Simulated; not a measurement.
An input for the program (HfO2 (P4_2/nmc)):

```yaml
crystal:
  lattice:
    - [3.55801933, 0.0, 0.0]
    - [0.0, 3.55801933, 0.0]
    - [0.0, 0.0, 5.17186121]
  atoms:
    - { symbol: Hf, position: [0.5, 0.5, 0.5] }
    - { symbol: Hf, position: [0.0, 0.0, 0.0] }
    - { symbol: O, position: [0.0, 0.5, 0.69720788] }
    - { symbol: O, position: [0.5, 0.0, 0.80279212] }
    - { symbol: O, position: [0.5, 0.0, 0.30279212] }
    - { symbol: O, position: [0.0, 0.5, 0.19720788] }
kpoints:
  mp_grid: { grid: [4, 4, 4] }
hamiltonian:
  xc: pbe
  pseudopotentials: { kind: paw, paw: { folder: soft_1 } }
scf:
  occupations: { method: fixed }
gw:
  n_empty_bands: 148
  ecut_chi: 100
  qp_bands: [v2, c2]
  qp_kpoints: band_edges
  screening: { model: godby_needs }
  plasmon_pole_fit_frequency: 5
```

```sh
dft run input.yaml --threads 2 --pin off --max-ram 73728MiB --backend cuda --events-out ev --progress --plain --runs-dir out --devices 1 --max-vram 13GiB
```

Question: Estimate wall time and host memory on 1 × NVIDIA H100 80GB HBM3 (shared by 6 runs) with 2 threads of AMD EPYC 7R13 (Zen 3), shared host.

It took 23 s; on shared hardware allow 11 s to 46 s. Peak host memory was 1.2 GiB. The sizes that set the cost: 1277 plane waves a state, 18 irreducible k points, 186 bands summed, 137 plane waves in the screening and 9 SCF cycles.

The screening grows as filled bands × empty bands × pairs of k points, times the square of the screening basis for the matrix.

[Paths, hosts, dates, memory and timing lines, banners, echoed tables and standing remarks are left out of the program output.]

[Logs are printed without paths, hosts, clocks, repeated set-up lines and the standing remarks that a program may print on its own settings, such as how far it seeks lower states.]

[Runs of the session that timed out or met a known fault of the program may be left out.]

[Cells called generated may have been cut or substituted from an entry of the Crystallography Open Database or the Materials Project.]

[Hosts, paths, dates, database ids (printed as entryN), source tags and the programs' standing remarks are cut or masked in the printed files.]
